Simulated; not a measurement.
## hypothetical Gd3AlO: which magnetic order is lowest

Wanted: the moments of hypothetical Gd3AlO and the energy of each order that was tried.

Calculated with an electronic-structure code; LDA with U = 7.8 eV on Gd f; plane-wave spin-polarised DFT, collinear, default PAW files, relaxation of atoms and cell.

## (1) The starting structure

The structure is cubic, space group Pm-3m (No. 221). Conventional cell: a = 4.971 Å, b = 4.971 Å, c = 4.971 Å, α = 90.00°, β = 90.00°, γ = 90.00°. Gd has 2 O at 2.49 Å nearest. Nearest to Al lie 12 Gd at 3.51 Å. O has 6 Gd at 2.49 Å nearest. invented: Eu3InO (Pm-3m) with Gd for Eu, Al for In. Farther neighbours and most contacts between anions are not listed.

## (2) A first, coarse relaxation

Lattice and positions are set free, within the symmetry that the program keeps.

Contents of input.yaml:

```yaml
crystal:
  lattice:
    - [4.970645, 0.0, 0.0]
    - [0.0, 4.970645, 0.0]
    - [0.0, 0.0, 4.970645]
  atoms:
    - { symbol: Gd, position: [0.0, 0.5, 0.5], spin: 7.0 }
    - { symbol: Gd, position: [0.5, 0.5, 0.0], spin: 7.0 }
    - { symbol: Gd, position: [0.5, 0.0, 0.5], spin: 7.0 }
    - { symbol: Al, position: [0.0, 0.0, 0.0] }
    - { symbol: O, position: [0.5, 0.5, 0.5] }
magnetization:
  spin_polarized: true
kpoints:
  mp_grid: { grid: [6, 6, 6] }
hamiltonian:
  xc: lda
  hubbard: { sites: [{ species: Gd, l: f, u_eff: 7.8 }] }
scf:
  occupations: { method: fermi_dirac, width: 0.1 }
  lower_state_search: "off"
relax:
  adjacent_minimum: "off"
  f_tol: 0.05
  max_steps: 40
  cell: { stress_tol: 0.5 }
```

Run with:

```sh
dft run input.yaml --threads 2 --pin off --max-ram 5120MiB --backend cpu --events-out ev --progress --plain --runs-dir out
```

Numbers of over 12 decimals in the logs are rounded to 6 here.

The program printed:

```text
Gd: projections on atomic orbitals take those of the free atom [Kr 4d10] 4f7 5s2 5p6 5d1 6s2, of charge +0.00 (hamiltonian.pseudopotentials.projection_atoms); the dataset's partial waves leave at most 2.5e-4 of an orbital's norm unspanned inside its sphere
Al: projections on atomic orbitals take those of the free atom [Ne] 3s2 3p1, of charge +0.00 (hamiltonian.pseudopotentials.projection_atoms); the dataset's partial waves leave at most 3.3e-8 of an orbital's norm unspanned inside its sphere
O: projections on atomic orbitals take those of the free atom [He] 2s2 2p4, of charge +0.00 (hamiltonian.pseudopotentials.projection_atoms); the dataset's partial waves leave at most 1.9e-8 of an orbital's norm unspanned inside its sphere
Engine: dft, aarch64-unknown-linux-gnu
Pseudopotentials: kind: paw
Pseudopotential: Gd, paw, valence charge 18, recommended cutoff 420 eV (normal), Gd.paw
Pseudopotential: Al, paw, valence charge 3, recommended cutoff 420 eV (normal), Al.paw
Pseudopotential: O, paw, valence charge 6, recommended cutoff 420 eV (normal), O.paw
Functional definition: SPW92
  exchange = slater_x
  correlation = pw_c
Crystal: 5 atoms, lattice volume = 122.811 Å³
Basis set: ecut = 420 eV, 2373 PW (Γ)
Bands: 51, of which v1, the nominal top of the filled ones, is band 32 counted from 1 (31 counted from 0)
Symmetry: 48 space group operations
Space group: Pm-3m (ITA 221), of the structure as read, at distance tolerance 5.0e-5 Å
Magnetic group: BNS 221.92 (UNI 1594), of the structure as read, at distance tolerance 5.0e-5 Å
k-points: 20 of 216
Non-local potential: Gd, projectors of the file, l = 0: 3, l = 1: 2, l = 2: 2, l = 3: 3
Non-local potential: Al, projectors of the file, l = 0: 2, l = 1: 2, l = 2: 1
Non-local potential: O, projectors of the file, l = 0: 2, l = 1: 2, l = 2: 1
PAW form: soft (Blöchl's): semilocal exchange-correlation on the pseudo side does not see the compensation charge
PAW frozen core: Gd, regenerated for the run's functional, and the local potential with it (the file was generated under x = pbe(κ = 0.804, μ = 0.219515), c = pbe(β = 0.066725))
PAW frozen core: Al, regenerated for the run's functional, and the local potential with it (the file was generated under x = pbe(κ = 0.804, μ = 0.219515), c = pbe(β = 0.066725))
PAW frozen core: O, regenerated for the run's functional, and the local potential with it (the file was generated under x = pbe(κ = 0.804, μ = 0.219515), c = pbe(β = 0.066725))
PAW one-centre angular grid: Gd, 590 points (default); XC on 64 Gauss nodes
PAW one-centre angular grid: Al, 110 points (default); XC on 64 Gauss nodes
PAW one-centre angular grid: O, 110 points (default); XC on 64 Gauss nodes
Initial density: superposition of atomic densities (chi_scale 0.1, normalization cell, long waves kept (reshape's long-wave potential 0.03 eV rms))
Starting moments: Σ|m| = 21 μB on 3 of 5 sites
Initial wavefunctions: pseudopotential atomic-orbital guess
Functional: x = slater, c = lda
SCF iter   1: F=—  HF=-28447.671336 eV  |F-HF|=—  |Δ(HF+E_count)|=         —  Δρ=2.69e-1 (↑2.32e-1 ↓2.69e-1)  dr2=2.56e1  dr2_m=6.62e1  M=22.782 μB ∫|m|=23.428 μB  β_m=1.00  ethr=3.10e-3  ⟨swp⟩=6.2  Hψ=7682  notcnv=0
preconditioner: auto → Kerker (q_TF=auto, 2.441 Å⁻¹)  [metal: Δε(μ)=0.021 eV  Ē_g=13.521 eV  σ=0.100 eV  W_gap=0.05  n_scr=26 (ndim 8)  ℏωp=25.3 eV  f_vac=0.000  D(μ)=2.71/eV (n_scr^D=18)]
spin=Collinear: Kerker preconditioning applied to the charge; magnetization (m = ρ↑ − ρ↓) channel mixes plain (no charge-response kernel on spin).
SCF iter   2: F=—  HF=-28433.714293 eV  |F-HF|=—  |Δ(HF+E_count)|=    1.40e1  Δρ=3.28e-2 (↑1.24e-2 ↓3.28e-2)  dr2=2.92e0  dr2_m=2.87e-1  M=22.371 μB ∫|m|=22.888 μB  β_m=1.00  ethr=3.10e-3  ⟨swp⟩=3.7  Hψ=5243  notcnv=0  defer=87
[...]
SCF iter  15: F=-28451.985582 eV  HF=-28451.985582 eV  |F-HF|=4.83e-9  |Δ(HF+E_count)|=   6.01e-8  Δρ=8.08e-7 (↑8.08e-7 ↓7.27e-7)  dr2=6.74e-9  dr2_m=5.49e-11  M=22.044 μB ∫|m|=22.371 μB  ethr=1.59e-10  ⟨swp⟩=4.3  Hψ=6048  notcnv=0
SCF 1 converged in 15 iterations: F = -28451.985582 eV  dr2 = 6.74e-9
[...]
relax step   1: F+E_penalty+E_count = -28451.98558241 eV  Δ(F+E_penalty+E_count) = +0.000e0 eV  max|allowed force component| = 1.599e-28 eV/Å  Δτ_max = 0.0000 Å  P = -10.966 GPa  Ω = 122.811 Å³  (15 SCF iters, dr2 threshold 1.00e-7 eV, accepted)
[...]
relax step   2: F+E_penalty+E_count = -28452.74158626 eV  Δ(F+E_penalty+E_count) = -7.560e-1 eV  max|allowed force component| = 4.244e-29 eV/Å  Δτ_max = 0.0000 Å  P = -1.489 GPa  Ω = 105.712 Å³  energy of the carried Pulay correction = +1.950e-2 eV  (8 SCF iters, dr2 threshold 5.00e-7 eV, accepted)
[...]
relax step   4: F+E_penalty+E_count = -28452.74085057 eV  Δ(F+E_penalty+E_count) = +1.087e-2 eV  max|allowed force component| = 7.849e-30 eV/Å  Δτ_max = 0.0000 Å  P = +0.325 GPa  Ω = 103.452 Å³  stress off target by 3.25e-1 GPa  SCF on the basis re-selected at this cell (its energy is not comparable with the rows above)  (5 SCF iters)
basis re-selected at this cell: Δ(F+E_penalty+E_count) = +1.087e-2 eV, ΔP = -0.161 GPa vs the last step (what re-selecting the basis moved, of the pressure what is left beyond the Pulay correction that the steps carried, after the strain that the cell walked since its last selection, with what the two solves' SCF thresholds leave and, on support functions, any second-order correction that the steps lacked; it is no measure of the basis error at this ecutwfc). The dense FFT grid was sized anew with the basis: this SCF ran on 32×32×32 points, the steps before it on 36×36×36, so part of this shift can come from that change (see relax.cell in the input reference). [rest of the remark cut]
SCF converged after 5 iterations
Magnetization: 21.6527 μB (42.3263 up, 20.6737 down)
Absolute magnetization: 21.9586 μB (∫|ρ↑−ρ↓|, with the PAW one-centre terms)
Spin contamination: 0.0350 ħ² per cell (⟨S²⟩ above its minimum at these occupations)
Per-site moments (μB) at R_I (Å): [(6.938843, 0.968218), (6.938843, 0.968218), (6.938843, 0.968218), (-0.097330, 1.369266), (-0.036705, 0.968218)]
Free energy (F): -28452.740851 eV
Harris-Foulkes:  -28452.740851 eV  (|F-HF|=4.00e-11)
Internal energy: -28452.654664 eV  (E = F + TS)
E sigma→0 (E₀):  -28452.697757 eV
Entropy (-TS):   -0.086187 eV (-17.237 meV/atom)
Fermi energy:    13.821271 eV
--- Per-component energies (eV) ---
  E_band       = -68.210280
  E_kinetic    = 1425.594144
  E_local      = -7083.200308  (includes V_loc(G=0)·N_el)
  E_nonlocal   = 934.794234
  E_hartree    = 2992.581635
  E_xc         = -813.755117
  E_vxc        = -890.275857  (∫ρ·V_xc dr)
  E_hubbard    = 0.275109  (on-site DFT+U / exact-exchange correction)
  E_vhub       = -81.491483  (the Hubbard potential's part of the band-sum identity)
  E_paw        = -19321.480380  (= ΣΔE_a)
  E_vpaw       = -358.796054  (= ΣTr[D̂ρ^β])
  E_aug_tail   = 0.002484  (compensation charges beyond the density's cutoff)
  E_ewald      = -6591.456202
  E_core_change = 3.989737  (= ΣΔE_core)
  E_smearing   = -0.086187  (= −TS)
  E_closure    = 0.000000  (closes the sum)
  Σ components = -28452.740851   (vs F -28452.740851, Δ=0.00e0)
--- Forces (eV/Å), atoms counted from 1 ---
  atom   1  Gd     0.00000000    -0.00000000    -0.00000000
  atom   2  Gd     0.00000000     0.00000000     0.00000000
  atom   3  Gd     0.00000000    -0.00000000     0.00000000
  atom   4  Al    -0.00000000    -0.00000000     0.00000000
  atom   5  O      0.00000000     0.00000000     0.00000000
  max |Σ_I F_I| component: 2.92e-29 eV/Å
--- Stress (GPa, compression-positive) ---
        0.325342      -0.000000       0.000000
       -0.000000       0.325342       0.000000
        0.000000       0.000000       0.325342
  P = ⅓ Tr σ = 0.3253 GPa (3.253 kbar)
Occupation matrices written to <dir>
--- Relaxed structure (3 steps of the walk, 3 accepted, 1 SCFs on fresh bases) ---
  F+E_penalty+E_count = -28452.74085057 eV   max|allowed force component| = 7.849e-30 eV/Å   (the final SCF, on the basis selected at the relaxed cell)
  cell:  # Å, volume = 103.4515 Å³
    - [4.694388, 0.0, 0]
    - [0, 4.694388, 0.0]
    - [0, 0.0, 4.694388]
  atoms:
    - { symbol: Gd, position: [0, 0.5, 0.5] }
    - { symbol: Gd, position: [0.5, 0.5, 0] }
    - { symbol: Gd, position: [0.5, 0, 0.5] }
    - { symbol: Al, position: [0, 0, 0] }
    - { symbol: O, position: [0.5, 0.5, 0.5] }
```

Wall time 43 s (2 threads of Arm Neoverse V1, shared host); peak memory 0.61 GiB.

The steps of the relaxation:

```csv
step,energy less that of the first step (eV),largest force component (eV/Å),pressure (GPa),volume (Å³)
1,0.0000,0.0000,-10.97,122.81
2,-0.7560,0.0000,-1.49,105.71
3,-0.7661,0.0000,0.49,103.45
4*,-0.7553,0.0000,0.33,103.45
```

Relaxation steps marked * repeat the geometry before them on a plane-wave basis chosen anew for their cell, so energy and pressure can jump there.

Forces are held to the 48 operations that the run works with; a distortion that breaks them can't arise in this run.

```csv
"conventional cell, symmetrised",before,after,change
a (Å),4.971,4.694,-5.6 %
b (Å),4.971,4.694,-5.6 %
c (Å),4.971,4.694,-5.6 %
volume (Å³/atom),24.56,20.69,-15.8 %
```

The relaxed structure:

```xyz
5
Lattice="4.6944 0.0000 0.0000 0.0000 4.6944 0.0000 0.0000 0.0000 4.6944" Properties=species:S:1:pos:R:3 pbc="T T T"
Gd    0.0000    2.3472    2.3472
Gd    2.3472    2.3472    0.0000
Gd    2.3472    0.0000    2.3472
Al    0.0000    0.0000    0.0000
O     2.3472    2.3472    2.3472
```

The relaxation ends with a pressure of 0.33 GPa.

## (3) Relaxing the structure

This relaxation starts from the cell in which the run before ended, with a plane-wave basis chosen for that cell.

input.yaml, the sections that differ from step 2:

```yaml
crystal:
  lattice:
    - [4.69438793, 0.0, 0.0]
    - [0.0, 4.69438793, 0.0]
    - [0.0, 0.0, 4.69438793]
  atoms:
    - { symbol: Gd, position: [0.0, 0.5, 0.5], spin: 7.0 }
    - { symbol: Gd, position: [0.5, 0.5, 0.0], spin: 7.0 }
    - { symbol: Gd, position: [0.5, 0.0, 0.5], spin: 7.0 }
    - { symbol: Al, position: [0.0, 0.0, 0.0] }
    - { symbol: O, position: [0.5, 0.5, 0.5] }
kpoints:
  mp_grid: { grid: [8, 8, 8] }
relax:
  adjacent_minimum: "off"
  f_tol: 0.01
  max_steps: 60
  cell: {}
# magnetization, hamiltonian, scf: as in step 2
```

The program printed:

```text
[...]
Crystal: 5 atoms, lattice volume = 103.452 Å³
Basis set: ecut = 420 eV, 2007 PW (Γ)
Bands: 51, of which v1, the nominal top of the filled ones, is band 32 counted from 1 (31 counted from 0)
Symmetry: 48 space group operations
[...]
k-points: 35 of 512
[...]
Starting moments: Σ|m| = 21 μB on 3 of 5 sites
[...]
SCF iter   1: F=—  HF=-28447.384203 eV  |F-HF|=—  |Δ(HF+E_count)|=         —  Δρ=2.91e-1 (↑2.46e-1 ↓2.91e-1)  dr2=1.69e1  dr2_m=6.53e1  M=22.568 μB ∫|m|=23.119 μB  β_m=1.00  ethr=3.10e-3  ⟨swp⟩=6.2  Hψ=13343  notcnv=0  defer=1
[...]
SCF iter  18: F=-28452.749072 eV  HF=-28452.749072 eV  |F-HF|=7.52e-8  |Δ(HF+E_count)|=   1.10e-7  Δρ=1.31e-5 (↑1.31e-5 ↓5.21e-6)  dr2=9.84e-8  dr2_m=7.27e-8  M=21.779 μB ∫|m|=22.075 μB  ethr=1.39e-10  ⟨swp⟩=5.0  Hψ=11316  notcnv=0
SCF 1 converged in 18 iterations: F = -28452.749072 eV  dr2 = 9.84e-8
[...]
relax step   1: F+E_penalty+E_count = -28452.74907182 eV  Δ(F+E_penalty+E_count) = +0.000e0 eV  max|allowed force component| = 3.687e-29 eV/Å  Δτ_max = 0.0000 Å  P = +0.346 GPa  Ω = 103.452 Å³  (18 SCF iters, dr2 threshold 1.00e-7 eV, accepted)
[...]
relax step   2: F+E_penalty+E_count = -28452.74824844 eV  Δ(F+E_penalty+E_count) = +8.234e-4 eV  max|allowed force component| = 1.801e-29 eV/Å  Δτ_max = 0.0000 Å  P = -0.309 GPa  Ω = 104.157 Å³  energy of the carried Pulay correction = -8.997e-4 eV  (6 SCF iters, dr2 threshold 2.99e-7 eV, accepted)
[...]
relax step   4: F+E_penalty+E_count = -28452.74949228 eV  Δ(F+E_penalty+E_count) = -4.958e-4 eV  max|allowed force component| = 6.883e-30 eV/Å  Δτ_max = 0.0000 Å  P = +0.006 GPa  Ω = 103.823 Å³  stress off target by 5.71e-3 GPa  SCF on the basis re-selected at this cell (its energy is not comparable with the rows above)  (6 SCF iters)
basis re-selected at this cell: Δ(F+E_penalty+E_count) = -4.958e-4 eV, ΔP = +0.007 GPa vs the last step (what re-selecting the basis moved, of the pressure what is left beyond the Pulay correction that the steps carried, after the strain that the cell walked since its last selection, with what the two solves' SCF thresholds leave and, on support functions, any second-order correction that the steps lacked; it is no m [...]
SCF converged after 6 iterations
Magnetization: 21.7831 μB (42.3916 up, 20.6084 down)
Absolute magnetization: 22.0798 μB (∫|ρ↑−ρ↓|, with the PAW one-centre terms)
[...]
Per-site moments (μB) at R_I (Å): [(6.951071, 0.969375), (6.951071, 0.969375), (6.951071, 0.969375), (-0.095776, 1.370904), (-0.034460, 0.969375)]
Free energy (F): -28452.749492 eV
[...]
Internal energy: -28452.675826 eV  (E = F + TS)
E sigma→0 (E₀):  -28452.712659 eV
Entropy (-TS):   -0.073666 eV (-14.733 meV/atom)
Fermi energy:    13.778801 eV
[...]
--- Stress (GPa, compression-positive) ---
        0.005712      -0.000000       0.000000
       -0.000000       0.005712       0.000000
        0.000000       0.000000       0.005712
  P = ⅓ Tr σ = 0.0057 GPa (0.057 kbar)
Occupation matrices written to <dir>
--- Relaxed structure (3 steps of the walk, 3 accepted, 1 SCFs on fresh bases) ---
[...]
cell:  # Å, volume = 103.8231 Å³
    - [4.700001, 0, 0]
    - [0, 4.700001, 0.0]
    - [0, 0.0, 4.700001]
  atoms:
    - { symbol: Gd, position: [0, 0.5, 0.5] }
    - { symbol: Gd, position: [0.5, 0.5, 0] }
    - { symbol: Gd, position: [0.5, 0, 0.5] }
    - { symbol: Al, position: [0, 0, 0] }
    - { symbol: O, position: [0.5, 0.5, 0.5] }
```

It took 62 s on 2 threads; peak memory 0.69 GiB; 1.9 min of CPU time.

Relaxation path:

```csv
step,energy less that of the first step (eV),largest force component (eV/Å),pressure (GPa),volume (Å³)
1,0.0000,0.0000,0.35,103.45
2,0.0008,0.0000,-0.31,104.16
3,0.0001,0.0000,0.00,103.82
4*,-0.0004,0.0000,0.01,103.82
```

Relaxation steps marked * repeat the geometry before them on a plane-wave basis chosen anew for their cell, so energy and pressure can jump there.

Forces are held to the 48 operations that the run works with; a distortion that breaks them can't arise in this run.

```csv
"conventional cell, symmetrised",before,after,change
a (Å),4.694,4.700,+0.1 %
b (Å),4.694,4.700,+0.1 %
c (Å),4.694,4.700,+0.1 %
volume (Å³/atom),20.69,20.76,+0.4 %
```

Final coordinates:

```cif
data_structure
_symmetry_space_group_name_H-M 'P 1'
_symmetry_Int_Tables_number 1
_cell_length_a 4.7000
_cell_length_b 4.7000
_cell_length_c 4.7000
_cell_angle_alpha 90.000
_cell_angle_beta 90.000
_cell_angle_gamma 90.000
_cell_volume 103.82
loop_
_atom_site_label
_atom_site_type_symbol
_atom_site_fract_x
_atom_site_fract_y
_atom_site_fract_z
_atom_site_occupancy
Gd1 Gd 0.00000 0.50000 0.50000 1
Gd2 Gd 0.50000 0.50000 0.00000 1
Gd3 Gd 0.50000 0.00000 0.50000 1
Al4 Al 0.00000 0.00000 0.00000 1
O5 O 0.50000 0.50000 0.50000 1
```

(Continued in part 2 of 2.)

[Logs and program files are shortened in this print: banners, set-up blocks, solver, clock and traceback lines can be left out without a mark of their own.]

[Logs are printed without paths, hosts, clocks, repeated set-up lines and the standing remarks that a program may print on its own settings, such as how far it seeks lower states.]

[Hosts, paths, dates, database ids (printed as entryN), source tags and the programs' standing remarks are cut or masked in the printed files.]

[Where a cell is said to come from a database of computed structures, the database is the Materials Project.]
